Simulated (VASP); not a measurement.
# Spin-orbit corrections to the gaps at Γ, X and L in zinc-blende CdSe

Spin-orbit coupling changes the optical gap of CdSe and splits its strong E₁ absorption structure into two. If the bands have been computed without this coupling, one further energy, the split-off energy Δ₀ at Γ, is enough to estimate both effects. This note does so for the zinc-blende phase.

## One third at Γ

The valence top at Γ consists of three degenerate p-like states, mostly Se 4p, each with two spin directions. Near the nuclei, where spin-orbit coupling is strong, these states resemble atomic p states, so the atomic form of the coupling is taken over:

H_so = (Δ₀/3) L·σ

Here L is in units of ħ, and σ = 2S. For l = 1 and s = 1/2,

L·σ = j(j+1) − l(l+1) − s(s+1)

This is +1 for j = 3/2 (four states) and −2 for j = 1/2 (two states). The quartet rises by Δ₀/3 and the doublet falls by 2Δ₀/3. Their distance is Δ₀, and the mean of the six levels stays in place.

The s-like conduction level at Γ has no orbital moment to couple to the spin. The orbitally non-degenerate conduction levels at L and X have real wave functions, in which the mean of L vanishes. To first order none of them moves, so every gap measured from the valence top shrinks by Δ₀/3.

## Two thirds at L

At L the direction [111], taken as z, is singled out. The p_z state lies well below the other two, which remain degenerate and have L_z = ±1. If p_z is left out, L·σ reduces to L_zσ_z = ±1, and the level splits symmetrically by

Δ₁ = 2Δ₀/3

This assumes that the states at L have the same atomic make-up as those at Γ, and hence the same spin-orbit strength. The two transitions to the conduction level at L are then

E₁ = E₁⁽⁰⁾ − Δ₁/2

E₁ + Δ₁ = E₁⁽⁰⁾ + Δ₁/2

The upper valence level at L rises by Δ₁/2 = Δ₀/3, exactly as the top at Γ does. Its depth below the top should therefore not change.

## The numbers for CdSe

| quantity | symbol | value | unit | origin |
| --- | --- | --- | --- | --- |
| direct gap at Γ without spin-orbit coupling | E_0^(0) | 1.512 | eV | computed [1] |
| direct gap at L without spin-orbit coupling | E_1^(0) | 4.119 | eV | computed [1] |
| depth of the twofold valence level at L below the top, without spin-orbit coupling | V_L^(0) | 0.7567 | eV | computed [1] |
| lowest conduction level at X above the valence top, without spin-orbit coupling | E_X^(0) | 4.020 | eV | computed [1] |
| split-off energy at Γ | Δ_0 | 0.401 | eV | computed [2] |

[1] Computed: VASP 6.6.1, plane waves and PAW, Kohn-Sham DFT, HSE06.

[2] Computed: VASP 6.6.1, plane waves and PAW, Kohn-Sham DFT, HSE06, spin-orbit coupling.

The rise of the valence top is

Δ₀/3 = 0.401 eV / 3 = 0.134 eV

The gaps from the top to the conduction levels at Γ and X follow:

E₀ = E₀⁽⁰⁾ − Δ₀/3 = 1.512 eV − 0.134 eV = 1.378 eV

E_X = E_X⁽⁰⁾ − Δ₀/3 = 4.020 eV − 0.134 eV = 3.886 eV

The valence splitting at L is

Δ₁ = 2 × 0.401 eV / 3 = 0.267 eV

and the two transitions are

E₁ = 4.119 eV − 0.267 eV / 2 = 3.985 eV

E₁ + Δ₁ = 4.119 eV + 0.267 eV / 2 = 4.252 eV

In both lines a final 5 in the fourth decimal has been dropped. The depth of the upper valence level at L is

V_L = V_L⁽⁰⁾ + Δ₀/3 − Δ₁/2 = 0.7567 eV + 0.134 eV − 0.267 eV / 2 = 0.7572 eV

The change of 0.0005 eV comes only from rounding Δ₀/3 and Δ₁; the two shifts cancel exactly in the formula.

## Against the calculation with spin-orbit coupling

The reference is a calculation with the same cell and the same functional, HSE06, but with spin-orbit coupling included.

| quantity | by hand | reference | unit | hand value less reference |
| --- | --- | --- | --- | --- |
| direct gap at Γ | 1.378 | 1.378 (a) | eV | 0 |
| gap to X | 3.886 | 3.885 (a) | eV | +0.0010 |
| splitting at L | 0.267 | 0.260 (a) | eV | +0.0070 (+2.7 %) |
| E₁ | 3.985 | 3.989 (a) | eV | −0.0040 |
| E₁ + Δ₁ | 4.252 | 4.248 (a) | eV | +0.0040 |
| depth of the valence level at L | 0.7572 | 0.7618 (a) | eV | −0.0046 |

(a) Full calculation, as in [2].

The gaps to Γ and X agree within rounding. Since Δ₀ was itself taken from the calculation with spin-orbit coupling, this confirms how the splitting is shared between the quartet and the doublet, not the strength of the coupling.

At L the splitting is overestimated by 0.007 eV, or 2.7 %. The computed ratio Δ₁/Δ₀, 0.260 eV / 0.401 eV, is roughly 0.65, slightly below two thirds. The estimate puts E₁ too low and E₁ + Δ₁ too high, each by 0.004 eV. The upper valence level at L is also deeper in the full calculation, by nearly the same amount as E₁ is higher. The error in E₁ therefore lies mainly in the valence level, which rises by less than Δ₀/3.

This narrows down the cause. The neglected part of L·σ couples p_z only to the lower pair, with L_zσ_z = −1. The matrix element is √2 Δ₀/3, so a p_z state at a distance D below pushes that pair up by

2Δ₀²/(9D)

For D of several electronvolts this is of the order of 0.01 eV or less. The sign is right for a smaller splitting, but the upper pair is untouched, so this coupling cannot explain the higher E₁. A slightly weaker spin-orbit strength at L can: it raises E₁ and lowers E₁ + Δ₁ equally, as found. A different mixture of Se and Cd orbitals at L and Γ could have this effect. A one-sided push on the lower pair leaves no net trace in the full calculation: the two transitions move away from the gap without spin-orbit coupling by almost equal amounts.

## Where the rules stop

The rules need Δ₀ to be small beside the distances to other bands. In heavier compounds the second-order shifts grow as Δ₀²/D. In wurtzite CdSe the crystal field already splits the valence top, and the one-third rule no longer holds in this simple form.

The E₁ energies are differences between bands at the point L. A measured E₁ feature collects transitions from a stretch of the Γ–L line near L, and the attraction between electron and hole shifts it. It is therefore not the same quantity as the values above.

## The limiting input

For the transition energies the limit is set by the gaps without spin-orbit coupling. They enter with slope one, and for a semiconductor of this kind HSE06 gaps are commonly in doubt by one or a few tenths of an electronvolt. The misses found at L are far smaller.

Δ₀ enters the gaps at Γ and X with slope −1/3, and E₁ and E₁ + Δ₁ with slopes −1/3 and +1/3. An error of 0.03 eV in Δ₀ would move each of them by only 0.01 eV. The splitting Δ₁ depends on Δ₀ alone and is proportional to it, so the same error would change it by 0.02 eV, more than the error of the two-thirds rule itself.

Measured cost of this study's runs, whether or not they are used above (VASP, SCF and bands, CdSe, 2 atoms, k-mesh 4×4×4, cutoff 400 eV), all on 4 MPI ranks of Intel Xeon 6975P-C (Granite Rapids), shared host:

| level | wall time |
| --- | --- |
| HSE06 | 72 s |
| HSE06, spin-orbit | 7.4 min |

[Starting structures of one or more of these runs were taken from the Materials Project.]
